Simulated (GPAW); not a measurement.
# GaAs: what the settings do to the optical spectrum, part 2 of 2

Aim: to see which settings the spectrum of GaAs depends on, and what each costs.

GPAW 26.7.0; DFT, RPBE, plane-wave PAW (GPAW data sets), scalar-relativistic, RPA, optical limit.

So far. Step 7 (Fewer bands): The most distinct maxima of the Im ε (base run) lie at 2.3, 4.3, 4.7 and 5.8 eV, the highest at 4.29 eV.  Step 8 (ALDA kernel): ε∞ goes from 12.4 to 13.3 and the centre of weight of the strongest loss peak goes from 16.4 to 16.6 eV, at about the same cost with the bands' step included (this step alone took 16 s, against 12 s).

## (9) Coarser mesh, 8×8×8

A change of the response mesh tests the sum over the zone.

This step: DFT, RPBE, plane-wave PAW (GPAW data sets), scalar-relativistic, bands at fixed density (GPAW 26.7.0).

nscf.py reads:

```python
from ase.dft.bandgap import bandgap
from gpaw import GPAW, FermiDirac

calc = GPAW('gs.gpw').fixed_density(kpts={'size': (8, 8, 8), 'gamma': True}, nbands=34, convergence={'bands': 28},
                                    occupations=FermiDirac(0.001), txt='nscf.txt')
print('gap (eV)', bandgap(calc, output=None)[0])
print('direct gap (eV)', bandgap(calc, direct=True, output=None)[0])
print('top band over the Fermi level (eV)', min(calc.get_eigenvalues(kpt=k)[27] for k in range(len(calc.get_ibz_k_points()))) - calc.get_fermi_level())
calc.write('full.gpw', mode='all')
```

On the command line:

```
$ OMP_NUM_THREADS=1 python nscf.py
```

Numbers of over 12 decimals in the logs are rounded to 6 here.

What it wrote:

```text
Diagonalizing LCAO Hamiltonian
Converting LCAO to pw mode
convergence criteria:
- Maximum integral of absolute [eigenst]ate change: 4e-08 eV^2 / valence electron
maximum number of iterations: 150

SCF iterations
|iter     |      energy | eigst |  dens |
|iter:   1||             | +3.57 |       |
|iter:   2||             | +1.84 |       |
|iter:   3||             | -0.23 |       |
[...]
|iter:   7||             | -6.05 |       |
|iter:   8||             | -7.10 |       |
|iter:   9||             | -7.63c|       |
SCF steps: 9
  __  _  _
 | _ |_)|_||  |
 |__||  | ||/\| - 26.7.0

Versions:
  Python: 3.12.14
  ASE:    3.29.0
  Numpy:  2.5.5
  Scipy:  1.18.1
  Libxc:  7.0.0

Input parameters:
  mode=PW(ecut=500.0),
  convergence={'bands': 28},
  gpts=array([21, 21, 21]),
  kpts=MonkhorstPack(size=(8, 8, 8), gamma=True),
  maxiter=150,
  nbands=34,
  occupations=Occupations(name='fermi-dirac', width=0.001, fixmagmom=False),
  parallel={},
  xc=XC(name='RPBE')

--- standard output ---
gap (eV) 0.708604
direct gap (eV) 0.708604
top band over the Fermi level (eV) 27.890855
```

Run time: 24 s. Hardware: 1 thread of Arm Neoverse V1, shared host; peak memory 0.16 GiB.

Against step 3 (now k-mesh 8×8×8), the gap on the k-mesh stays at 0.71 eV.

## (10) Dielectric function on the coarser mesh, 8×8×8

This step: DFT, RPBE, plane-wave PAW (GPAW data sets), scalar-relativistic, RPA, optical limit (GPAW 26.7.0).

df.py reads:

```python
from gpaw.response.df import DielectricFunction

df = DielectricFunction('full.gpw', frequencies={'type': 'nonlinear', 'domega0': 0.03, 'omega2': 8},
                        ecut=50,
                        eta=0.1,
                        nbands=28,
                        txt='df.txt')
for direction in ['x']:
    df.get_dielectric_function(xc='RPA', direction=direction, filename=f'df_{direction}.csv')
```

On the command line:

```
$ OMP_NUM_THREADS=1 python df.py
```

What it wrote:

```text
Using integrator: PointIntegrator
NonLinearFrequencyDescriptor(from 0.000 to 46.201 eV, 455 points)
Nonperiodic BCs:  [False False False]
Using integrator: PointIntegrator
NonLinearFrequencyDescriptor(from 0.000 to 46.201 eV, 455 points)
Nonperiodic BCs:  [False False False]

Calculating chi0 body with:
    Ground state adapter containing:
    Number of spins: 1
    Number of kpoints: 512
    Number of irreducible kpoints: 29
    Number of completely occupied states: 4
    Number of partially occupied states: 4

    Linear response parametrization:
    q_c: [0.0, 0.0, 0.0]
[...]
Calculating chi0 optical extensions with:
    Ground state adapter containing:
    Number of spins: 1
    Number of kpoints: 512
    Number of irreducible kpoints: 29
    Number of completely occupied states: 4
    Number of partially occupied states: 4

    Linear response parametrization:
    Number of frequency points: 455
    Planewave cutoff: 50.0
    Number of bands: 28
    Number of planewaves: 27
    Broadening (eta): 0.1
Integrating chi0 head and wings.

Symmetries of q_c:
    Direct symmetries (Uq -> q): 24
    Indirect symmetries (TUq -> q): 24
In total 48 allowed symmetries.

29 groups of equivalent kpoints. 94.3359375% reduction.

Integral kind: spectral function wings
```

Elapsed: 4.2 s, on 1 thread; peak memory 0.21 GiB.

Read-outs, printed or worked out from the files:

| Property | Result |
| --- | --- |
| electronic dielectric constant ε∞, mean over x, y and z (by symmetry where fewer were run) | 18.39 |
| centre of weight of the strongest loss peak in the window | 16.62 eV |

The sum runs over mesh points 0.24 Å⁻¹ apart with no interpolation, so peaks are partly noise of the mesh; over so small a direct gap single mesh points weigh heavily, so ε∞, n and their changes from run to run can be far off.

The Im ε has structure finer than the step of the table below, so its rows give means over 0.5 eV, whole bins alone (the curve runs from 0 to 27.8 eV). Peaks (eV: height): base run 2.28: 12.7, 4.29: 23.7, 4.70: 19.9, 5.82: 10.4; dielectric function on the coarser mesh, 8×8×8 0.72: 20.1, 2.28: 29.1, 3.14: 13.8, 3.81: 20.3, 4.33: 29.3, 5.87: 16.9.

The runs together. Im ε against photon energy; means over each step:

| photon energy (eV) | base run | dielectric function on the coarser mesh, 8×8×8 |
| --- | --- | --- |
| 0.5 | 1.01 | 7.11 |
| 1.0 | 1.12 | 4.55 |
| 1.5 | 2.52 | 1.80 |
| 2.0 | 5.70 | 13.2 |
| 2.5 | 10.9 | 12.9 |
| 3.0 | 11.8 | 8.38 |
| 3.5 | 9.63 | 12.5 |
| 4.0 | 16.3 | 16.6 |
| 4.5 | 19.3 | 17.9 |
| 5.0 | 11.3 | 9.01 |
| 5.5 | 8.18 | 7.57 |
| 6.0 | 8.38 | 12.3 |
| 6.5 | 4.97 | 4.44 |
| 7.0 | 4.21 | 4.08 |
| 7.5 | 3.20 | 2.89 |
| 8.0 | 2.11 | 1.59 |
| 8.5 | 2.21 | 2.20 |
| 9.0 | 2.07 | 2.23 |
| 9.5 | 1.60 | 2.15 |
| 10.0 | 1.44 | 1.55 |
| 10.5 | 1.27 | 0.737 |
| 11.0 | 0.993 | 0.789 |
| 11.5 | 0.953 | 1.37 |
| 12.0 | 0.706 | 0.701 |
| 12.5 | 0.580 | 0.502 |
| 13.0 | 0.504 | 0.482 |
| 13.5 | 0.463 | 0.483 |
| 14.0 | 0.419 | 0.445 |
| 14.5 | 0.410 | 0.345 |
| 15.0 | 0.350 | 0.379 |
| 15.5 | 0.327 | 0.328 |
| 16.0 | 0.328 | 0.298 |
| 16.5 | 0.311 | 0.354 |
| 17.0 | 0.266 | 0.318 |
| 17.5 | 0.289 | 0.257 |
| 18.0 | 0.253 | 0.228 |
| 18.5 | 0.211 | 0.215 |
| 19.0 | 0.205 | 0.171 |
| 19.5 | 0.174 | 0.192 |
| 20.0 | 0.161 | 0.197 |
| 20.5 | 0.158 | 0.137 |
| 21.0 | 0.139 | 0.145 |
| 21.5 | 0.132 | 0.134 |
| 22.0 | 0.128 | 0.144 |
| 22.5 | 0.128 | 0.114 |
| 23.0 | 0.121 | 0.0937 |
| 23.5 | 0.113 | 0.117 |
| 24.0 | 0.113 | 0.129 |
| 24.5 | 0.120 | 0.128 |
| 25.0 | 0.121 | 0.126 |
| 25.5 | 0.118 | 0.111 |
| 26.0 | 0.105 | 0.105 |
| 26.5 | 0.104 | 0.0931 |
| 27.0 | 0.0960 | 0.0948 |
| 27.5 | 0.103 | 0.108 |

ε∞ goes from 12.4 to 18.4 and the centre of weight of the strongest loss peak goes from 16.4 to 16.6 eV, in 22 % of the base run's time with the bands' step included (this step alone took 4.2 s, against 12 s).

## (11) The ladder

Times include the step that made the bands; memory is that of the last step alone.

Times are for 1 thread of Arm Neoverse V1, shared host. Results by setting:

| no. | run | electronic dielectric constant ε∞, mean over x, y and z (by symmetry where fewer were run) | time | memory (GiB) |
| --- | --- | --- | --- | --- |
| 1 | dielectric function, RPA | 12.44 | 2.1 min | 0.22 |
| 2 | tetrahedron sum | 12.14 | 2.2 min | 0.23 |
| 3 | long-range kernel, α = 0.2 with scissors of 0.5 eV | 12.65 | 2.1 min | 0.22 |
| 4 | fewer bands | 12.40 | 2 min | 0.22 |
| 5 | ALDA kernel | 13.26 | 2.2 min | 0.43 |
| 6 | dielectric function on the coarser mesh, 8×8×8 | 18.39 | 28 s | 0.21 |

## (12) Outcome

```yaml
electronic_dielectric_constant_eps_infinity_mean_over_x_y_and_z_by_symmetry_where_fewer_were_run_rpa: 12.4
centre_of_weight_of_the_strongest_loss_peak_in_the_window_first_axis: 16.4 eV
```

What this shows: ε∞ moves most in “dielectric function on the coarser mesh, 8×8×8” (+48 %), “ALDA kernel” (+7 %) and “tetrahedron sum” (-2 %). It changes by under 1 % in “fewer bands”. On the mesh the gap is 0.71 eV and the least direct gap 0.71 eV. Across the runs of step 11 the electronic dielectric constant ε∞, mean over x, y and z (by symmetry where fewer were run) runs from 12.1 (tetrahedron sum) to 18.4 (dielectric function on the coarser mesh, 8×8×8), while the wall time spans a factor of 4.7. In the base spectrum excitons and phonon-assisted transitions are missing; RPBE gaps are as a rule too small, which pulls the onset down and ε∞ up. Long-range and bootstrap kernels model the attraction of electron and hole only roughly. The curves end at 28 eV, about where the summed bands run out. In the base run the sum runs over mesh points 0.12 Å⁻¹ apart with no interpolation, so peaks are partly noise of the mesh; over so small a direct gap single mesh points weigh heavily, so ε∞, n and their changes from run to run can be far off. Besides steps told in other documents, this task had 1 run with a known fault of program or setting; those not told in a step above aren't shown.

[Machine, clock and banner lines and Python warnings are left out of the logs.]

[Logs are printed without paths, hosts, clocks, repeated set-up lines and the standing remarks that a program may print on its own settings, such as how far it seeks lower states.]

[Hosts, paths, dates, database ids (printed as entryN), source tags and the programs' standing remarks are cut or masked in the printed files.]
